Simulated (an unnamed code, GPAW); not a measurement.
# TiPbS3 (model structure): convergence and level of theory in optics

Settings are changed, step by step, from a base run on TiPbS3 (model structure). The cell was made here by substitution or stacking, whether or not such a phase is known. It was built so: All Hf replaced by Ti and O replaced by S in the Pm-3m structure of HfPbO3. The cell is first relaxed with the unnamed code.

Method: DFT, RPBE, plane-wave PAW (GPAW data sets), scalar-relativistic, RPA, optical limit, in GPAW 26.7.0.

## 1. The starting structure

Symmetry: Pm-3m, No. 221, cubic system. Conventional cell: a = 4.890 Å, b = 4.890 Å, c = 4.890 Å, α = 90.00°, β = 90.00°, γ = 90.00°. Nearest to Pb lie 12 S at 3.46 Å. Nearest to Ti lie 6 S at 2.45 Å. Nearest to S lie 2 Ti at 2.45 Å. All Hf replaced by Ti and O replaced by S in the Pm-3m structure of HfPbO3. Farther neighbours and most contacts between anions are not listed.

## 2. Relaxation

Spectra hang on bond lengths, so the cell is first brought to its minimum.

This step: DFT, RPBE, plane-wave PAW, default files, scalar-relativistic, relaxation (unnamed code).

Input file input.yaml:

```yaml
crystal:
  lattice:
    - [4.89049671, 0.0, 0.0]
    - [0.0, 4.89049671, 0.0]
    - [0.0, 0.0, 4.89049671]
  atoms:
    - { symbol: Pb, position: [0.0, 0.0, 0.0] }
    - { symbol: Ti, position: [0.5, 0.5, 0.5] }
    - { symbol: S, position: [0.5, 0.5, 0.0] }
    - { symbol: S, position: [0.5, 0.0, 0.5] }
    - { symbol: S, position: [0.0, 0.5, 0.5] }
kpoints:
  mp_grid: { grid: [5, 5, 5] }
scf:
  occupations: { method: fermi_dirac, width: 0.05 }
hamiltonian:
  xc: rpbe
output:
  forces: true
  stress: true
  write_density: true
  write_potential: true
  elf: true
  volumetric_format: npy
relax:
  f_tol: 0.02
  max_steps: 50
  cell: {}
```

On the command line:

```bash
dft run input.yaml --threads 1 --pin off --max-ram 4096MiB --backend cpu --events-out ev --progress --plain --runs-dir out
```

Numbers of over 12 decimals in the logs are rounded to 6 here.

The program printed:

```text
Engine: dft, aarch64-unknown-linux-gnu
Pseudopotentials: kind: paw
Pseudopotential: Pb, paw, valence charge 14, recommended cutoff 420 eV (normal), Pb.paw
Pseudopotential: Ti, paw, valence charge 12, recommended cutoff 420 eV (normal), Ti.paw
Pseudopotential: S, paw, valence charge 6, recommended cutoff 420 eV (normal), S.paw
Functional definition: RPBE
  parameter kappa = 0.804
[...]
F+E_penalty+E_count = -17146.06862694 eV   max|allowed force component| = 4.239e-29 eV/Å   (the final SCF, on the basis selected at the relaxed cell)
  cell:  # Å, volume = 112.1528 Å³
    - [4.822476, 0, 0]
    - [0, 4.822476, 0]
    - [0, 0, 4.822476]
  atoms:
    - { symbol: Pb, position: [0, 0, 0] }
    - { symbol: Ti, position: [0.5, 0.5, 0.5] }
    - { symbol: S, position: [0.5, 0.5, 0] }
    - { symbol: S, position: [0.5, 0, 0.5] }
    - { symbol: S, position: [0, 0.5, 0.5] }
[key lines of the parts left out:]
SCF converged after 6 iterations
Free energy (F): -17146.068627 eV
Fermi energy:    7.982376 eV
P = ⅓ Tr σ = 0.0077 GPa (0.077 kbar)
```

The job ended after 8.8 s (1 thread of Arm Neoverse V2, shared host; peak memory 0.4 GiB).

The steps of the relaxation:

```tsv
step	energy less that of the first step (eV)	largest force component (eV/Å)	pressure (GPa)	volume (Å³)
1	0.0000	0.0000	-2.70	116.97
2	-0.0423	0.0000	-0.08	112.29
3	-0.0423	0.0000	0.01	112.15
4*	-0.0419	0.0000	0.01	112.15
```

Relaxation steps marked * repeat the geometry before them on a plane-wave basis chosen anew for their cell, so energy and pressure can jump there.

The run keeps the 48 symmetry operations that it works with, so distortions that break them were not tested.

```tsv
conventional cell, symmetrised	before	after	change
a (Å)	4.890	4.822	-1.4 %
b (Å)	4.890	4.822	-1.4 %
c (Å)	4.890	4.822	-1.4 %
volume (Å³/atom)	23.39	22.43	-4.1 %
```

Final coordinates:

```cif
data_structure
_symmetry_space_group_name_H-M 'P 1'
_symmetry_Int_Tables_number 1
_cell_length_a 4.8225
_cell_length_b 4.8225
_cell_length_c 4.8225
_cell_angle_alpha 90.000
_cell_angle_beta 90.000
_cell_angle_gamma 90.000
_cell_volume 112.15
loop_
_atom_site_label
_atom_site_type_symbol
_atom_site_fract_x
_atom_site_fract_y
_atom_site_fract_z
_atom_site_occupancy
Pb1 Pb 0.00000 0.00000 0.00000 1
Ti2 Ti 0.50000 0.50000 0.50000 1
S3 S 0.50000 0.50000 0.00000 1
S4 S 0.50000 0.00000 0.50000 1
S5 S 0.00000 0.50000 0.50000 1
```

The relaxation ends with a pressure of 0.01 GPa.

## 3. Ground state

The self-consistent density comes first; it also tells whether there is a gap, which decides the occupations and the need for a Drude term.

This step: DFT, RPBE, plane-wave PAW (GPAW data sets), scalar-relativistic, ground state (GPAW 26.7.0).

Input file gs.py:

```python
from ase import Atoms
from ase.dft.bandgap import bandgap
from gpaw import GPAW, PW, FermiDirac

atoms = Atoms(['Pb', 'Ti', 'S', 'S', 'S'],
              cell=[[4.82247556, 0.00000000, 0.00000000],
                    [0.00000000, 4.82247556, 0.00000000],
                    [0.00000000, 0.00000000, 4.82247556]],
              scaled_positions=[[0.00000000, 0.00000000, 1.00000000],
                                [0.50000000, 0.50000000, 0.50000000],
                                [0.50000000, 0.50000000, 0.00000000],
                                [0.50000000, 0.00000000, 0.50000000],
                                [0.00000000, 0.50000000, 0.50000000]],
              pbc=[True, True, True])
atoms.calc = GPAW(mode=PW(500), xc='RPBE', kpts={'size': (5, 5, 5), 'gamma': True},
                  occupations=FermiDirac(0.05), maxiter=150, txt='gs.txt')
print('energy (eV)', atoms.get_potential_energy())
print('Fermi level (eV)', atoms.calc.get_fermi_level())
print('valence electrons', atoms.calc.get_number_of_electrons())
print('gap (eV)', bandgap(atoms.calc, output=None)[0])
print('direct gap (eV)', bandgap(atoms.calc, direct=True, output=None)[0])
atoms.calc.write('gs.gpw')
```

On the command line:

```bash
OMP_NUM_THREADS=1 python gs.py
```

The program printed:

```text
__  _  _
 | _ |_)|_||  |
 |__||  | ||/\| - 26.7.0

Versions:
  Python: 3.12.14
  ASE:    3.29.0
  Numpy:  2.5.5
  Scipy:  1.18.1
  Libxc:  7.0.0

Input parameters:
  mode=PW(ecut=500.0),
  kpts=MonkhorstPack(size=(5, 5, 5), gamma=True),
  maxiter=150,
  occupations=Occupations(name='fermi-dirac', width=0.05, fixmagmom=False),
  xc=XC(name='RPBE')

Diagonalizing LCAO Hamiltonian
Converting LCAO to pw mode
[...]
| band index |      eig [eV] | occ [0-2] |
|          0 |       -52.008 |     2.000 |
|        ... |               |           |
|         17 |         4.732 |     2.000 |
|         18 |         4.732 |     2.000 |
[...]
|         29 |         9.849 |     0.000 |
|         30 |        11.805 |     0.000 |

No gap
No difference between direct/indirect transitions

--- standard output ---
energy (eV) -24.755167
Fermi level (eV) 5.951106
valence electrons 44.0
gap (eV) 0.0
direct gap (eV) 0.0
[key lines of the parts left out:]
Converged in 11 steps
Free energy:     -24.767393
dipole moment: (-35.789054, -35.789054, 4.829153)  # |e|*Ang
```

Numbers from this step:

| Item | Value |
| --- | --- |
| energy | -24.76 eV |
| Fermi energy | 5.951 eV |
| electrons | 44 |

There are states at the Fermi level within the smearing, so the occupations stay smeared and the carriers get a Drude term.

## 4. Bands for the response

The response needs many more empty bands than the density does.

This step: DFT, RPBE, plane-wave PAW (GPAW data sets), scalar-relativistic, bands at fixed density (GPAW 26.7.0).

Input file nscf.py:

```python
from ase.dft.bandgap import bandgap
from gpaw import GPAW, FermiDirac

calc = GPAW('gs.gpw').fixed_density(kpts={'size': (8, 8, 8), 'gamma': True}, nbands=65, convergence={'bands': 59},
                                    occupations=FermiDirac(0.05), txt='nscf.txt')
print('gap (eV)', bandgap(calc, output=None)[0])
print('direct gap (eV)', bandgap(calc, direct=True, output=None)[0])
print('top band over the Fermi level (eV)', min(calc.get_eigenvalues(kpt=k)[58] for k in range(len(calc.get_ibz_k_points()))) - calc.get_fermi_level())
calc.write('full.gpw', mode='all')
```

On the command line:

```bash
OMP_NUM_THREADS=1 python nscf.py
```

The program printed:

```text
Diagonalizing LCAO Hamiltonian
Converting LCAO to pw mode
convergence criteria:
- Maximum integral of absolute [eigenst]ate change: 4e-08 eV^2 / valence electron
maximum number of iterations: 150

SCF iterations
|iter     |      energy | eigst |  dens |
|iter:   1||             | +3.21 |       |
|iter:   2||             | +2.05 |       |
|iter:   3||             | +1.07 |       |
[...]
|iter:  12||             | -6.43 |       |
|iter:  13||             | -7.01 |       |
|iter:  14||             | -7.59c|       |
SCF steps: 14
  __  _  _
 | _ |_)|_||  |
 |__||  | ||/\| - 26.7.0

Versions:
  Python: 3.12.14
  ASE:    3.29.0
  Numpy:  2.5.5
  Scipy:  1.18.1
  Libxc:  7.0.0

Input parameters:
  mode=PW(ecut=500.0),
  convergence={'bands': 59},
  gpts=array([25, 25, 25]),
  kpts=MonkhorstPack(size=(8, 8, 8), gamma=True),
  maxiter=150,
  nbands=65,
  occupations=Occupations(name='fermi-dirac', width=0.05, fixmagmom=False),
  parallel={},
  xc=XC(name='RPBE')

--- standard output ---
gap (eV) 0.0
direct gap (eV) 0.0
top band over the Fermi level (eV) 19.094975
```

## 5. Dielectric function, RPA

Transitions between filled and empty bands, summed over the zone, give the optical response, so mesh, band count and broadening shape it.

The induced potential is part of this response.

This step: DFT, RPBE, plane-wave PAW (GPAW data sets), scalar-relativistic, RPA, optical limit (GPAW 26.7.0).

Input file df.py:

```python
from gpaw.response.df import DielectricFunction

df = DielectricFunction('full.gpw', frequencies={'type': 'nonlinear', 'domega0': 0.03, 'omega2': 8},
                        ecut=50,
                        eta=0.15,
                        nbands=59,
                        rate=0.1,
                        txt='df.txt')
for direction in ['x']:
    df.get_dielectric_function(xc='RPA', direction=direction, filename=f'df_{direction}.csv')
```

On the command line:

```bash
OMP_NUM_THREADS=1 python df.py
```

The program printed:

```text
Using integrator: PointIntegrator
NonLinearFrequencyDescriptor(from 0.000 to 79.533 eV, 519 points)
Nonperiodic BCs:  [False False False]
Using integrator: PointIntegrator
NonLinearFrequencyDescriptor(from 0.000 to 79.533 eV, 519 points)
Nonperiodic BCs:  [False False False]
Using integrator: PointIntegrator

Calculating chi0 body with:
    Ground state adapter containing:
    Number of spins: 1
    Number of kpoints: 512
    Number of irreducible kpoints: 35
    Number of completely occupied states: 19
    Number of partially occupied states: 25

[...]
Integral kind: spectral function wings

Calculating drude chi0 with:
    Number of frequency points:519
    Plasma frequency decay rate: 0.1 eV

    Ground state adapter containing:
    Number of spins: 1
    Number of kpoints: 512
    Number of irreducible kpoints: 35
    Number of completely occupied states: 19
    Number of partially occupied states: 25

Symmetries of q_c:
    Direct symmetries (Uq -> q): 48
    Indirect symmetries (TUq -> q): 0
In total 48 allowed symmetries.

35 groups of equivalent kpoints. 93.1640625% reduction.

Integral kind: intraband
Plasma frequency:
[[1.78+0.j 0.  +0.j 0.  +0.j]
 [0.  +0.j 1.78+0.j 0.  +0.j]
 [0.  +0.j 0.  +0.j 1.78+0.j]]
```

Sum at mesh points, not converged in k. Im ε, E ∥ x against photon energy; read off at these points:

```tsv
photon energy (eV)	Im ε, E ∥ x
0.50	8.71
0.78	10.4
1.00	7.32
1.50	23.5
2.00	18.4
2.50	10.6
3.00	8.56
3.50	9.19
4.00	8.57
4.50	8.55
5.00	7.73
5.50	4.98
6.00	3.04
6.50	2.24
7.00	1.95
7.50	2.65
8.00	3.18
8.50	2.28
9.00	2.00
9.50	2.13
10.00	2.06
10.50	1.96
11.00	2.03
11.50	2.08
12.00	1.92
12.50	2.44
13.00	1.49
13.50	1.09
14.00	1.04
14.50	0.825
```

The Im ε, E ∥ x has its highest peak at 1.56 eV.

## 6. ALDA kernel

The adiabatic LDA kernel adds short-range exchange and correlation to the response; in crystals it binds no excitons.

This step: DFT, RPBE, plane-wave PAW (GPAW data sets), scalar-relativistic, linear-response TDDFT with the ALDA kernel, optical limit (GPAW 26.7.0).

df.py: that of step 5 with these lines changed.

```diff
@@ -9,2 +9,2 @@
 for direction in ['x']:
-    df.get_dielectric_function(xc='RPA', direction=direction, filename=f'df_{direction}.csv')
+    df.get_dielectric_function(xc='ALDA', direction=direction, filename=f'df_{direction}.csv')
```

On the command line:

```bash
OMP_NUM_THREADS=1 python df.py
```

The program printed:

```text
Using integrator: PointIntegrator
NonLinearFrequencyDescriptor(from 0.000 to 79.533 eV, 519 points)
Nonperiodic BCs:  [False False False]
Using integrator: PointIntegrator
NonLinearFrequencyDescriptor(from 0.000 to 79.533 eV, 519 points)
Nonperiodic BCs:  [False False False]
Using integrator: PointIntegrator

Calculating chi0 body with:
    Ground state adapter containing:
    Number of spins: 1
    Number of kpoints: 512
    Number of irreducible kpoints: 35
    Number of completely occupied states: 19
    Number of partially occupied states: 25

[...]
Integral kind: spectral function wings

Calculating drude chi0 with:
    Number of frequency points:519
    Plasma frequency decay rate: 0.1 eV

    Ground state adapter containing:
    Number of spins: 1
    Number of kpoints: 512
    Number of irreducible kpoints: 35
    Number of completely occupied states: 19
    Number of partially occupied states: 25

Symmetries of q_c:
    Direct symmetries (Uq -> q): 48
    Indirect symmetries (TUq -> q): 0
In total 48 allowed symmetries.

35 groups of equivalent kpoints. 93.1640625% reduction.

Integral kind: intraband
Plasma frequency:
[[1.78+0.j 0.  +0.j 0.  +0.j]
 [0.  +0.j 1.78+0.j 0.  +0.j]
 [0.  +0.j 0.  +0.j 1.78+0.j]]
```

The runs together. Table of Im ε by photon energy; read off at these points:

```tsv
photon energy (eV)	base run	ALDA kernel
0.50	8.71	8.73
0.78	10.4	10.5
1.00	7.32	7.40
1.50	23.5	24.0
2.00	18.4	18.8
2.50	10.6	10.9
3.00	8.56	8.91
3.50	9.19	9.52
4.00	8.57	8.85
4.50	8.55	8.65
5.00	7.73	7.68
5.50	4.98	4.91
6.00	3.04	2.98
6.50	2.24	2.24
7.00	1.95	1.99
7.50	2.65	2.80
8.00	3.18	3.30
8.50	2.28	2.43
9.00	2.00	2.18
9.50	2.13	2.41
10.00	2.06	2.25
10.50	1.96	2.16
11.00	2.03	2.29
11.50	2.08	2.44
12.00	1.92	2.35
12.50	2.44	2.07
13.00	1.49	1.41
13.50	1.09	1.11
14.00	1.04	1.09
14.50	0.825	0.874
```

The Im ε (base run) has its highest peak at 1.56 eV.

## 7. Carrier damping, 0.01 eV

The Drude term's damping is changed.

This step: DFT, RPBE, plane-wave PAW (GPAW data sets), scalar-relativistic, RPA, optical limit (GPAW 26.7.0).

Input file df.py:

```python
from gpaw.response.df import DielectricFunction

df = DielectricFunction('full.gpw', frequencies={'type': 'nonlinear', 'domega0': 0.03, 'omega2': 8},
                        ecut=50,
                        eta=0.15,
                        nbands=59,
                        rate=0.01,
                        txt='df.txt')
for direction in ['x']:
    df.get_dielectric_function(xc='RPA', direction=direction, filename=f'df_{direction}.csv')
```

On the command line:

```bash
OMP_NUM_THREADS=1 python df.py
```

The program printed:

```text
Using integrator: PointIntegrator
NonLinearFrequencyDescriptor(from 0.000 to 79.533 eV, 519 points)
Nonperiodic BCs:  [False False False]
Using integrator: PointIntegrator
NonLinearFrequencyDescriptor(from 0.000 to 79.533 eV, 519 points)
Nonperiodic BCs:  [False False False]
Using integrator: PointIntegrator

Calculating chi0 body with:
    Ground state adapter containing:
    Number of spins: 1
    Number of kpoints: 512
    Number of irreducible kpoints: 35
    Number of completely occupied states: 19
    Number of partially occupied states: 25

[...]
Integral kind: spectral function wings

Calculating drude chi0 with:
    Number of frequency points:519
    Plasma frequency decay rate: 0.01 eV

    Ground state adapter containing:
    Number of spins: 1
    Number of kpoints: 512
    Number of irreducible kpoints: 35
    Number of completely occupied states: 19
    Number of partially occupied states: 25

Symmetries of q_c:
    Direct symmetries (Uq -> q): 48
    Indirect symmetries (TUq -> q): 0
In total 48 allowed symmetries.

35 groups of equivalent kpoints. 93.1640625% reduction.

Integral kind: intraband
Plasma frequency:
[[1.78+0.j 0.  +0.j 0.  +0.j]
 [0.  +0.j 1.78+0.j 0.  +0.j]
 [0.  +0.j 0.  +0.j 1.78+0.j]]
```

The runs together. Table of Im ε by photon energy; read off at these points:

```tsv
photon energy (eV)	base run	carrier damping, 0.01 eV
0.50	8.71	4.51
0.78	10.4	9.26
1.00	7.32	6.76
1.50	23.5	23.3
2.00	18.4	18.4
2.50	10.6	10.5
3.00	8.56	8.54
3.50	9.19	9.17
4.00	8.57	8.56
4.50	8.55	8.54
5.00	7.73	7.73
5.50	4.98	4.98
6.00	3.04	3.04
6.50	2.24	2.24
7.00	1.95	1.95
7.50	2.65	2.65
8.00	3.18	3.18
8.50	2.28	2.28
9.00	2.00	2.00
9.50	2.13	2.13
10.00	2.06	2.06
10.50	1.96	1.96
11.00	2.03	2.03
11.50	2.08	2.07
12.00	1.92	1.92
12.50	2.44	2.44
13.00	1.49	1.49
13.50	1.09	1.09
14.00	1.04	1.04
14.50	0.825	0.825
```

The Im ε (base run) has its highest peak at 1.56 eV.

## 8. Outcome

The carriers' damping of 0.1 eV is typed, not computed; it shapes the response at the lowest energies. The run has no spin polarisation; magnetic order or correlation, untested here, could change the spectrum. Spin-orbit coupling is left out although heavy atoms are present. In this version of GPAW the matrix elements of the optical limit are incomplete, which can lower ε − 1 by up to a tenth where first-row anions or d states rule, and shift it by more in d metals. GPAW's carrier term has the form −ωp²/(ω + i·rate)², which damps like twice the rate and fails at low energy, so the curves leave the lowest energies out. In the base run the sum runs over mesh points 0.16 Å⁻¹ apart with no interpolation, so peaks are partly noise of the mesh, and the Drude plasma energy, a sum over the Fermi surface, isn't converged.

[Machine, clock and banner lines and Python warnings are left out of the logs.]

[Logs are printed without paths, hosts, clocks, repeated set-up lines and the standing remarks that a program may print on its own settings, such as how far it seeks lower states.]

[Hosts, paths, dates, database ids (printed as entryN), source tags and the programs' standing remarks are cut or masked in the printed files.]
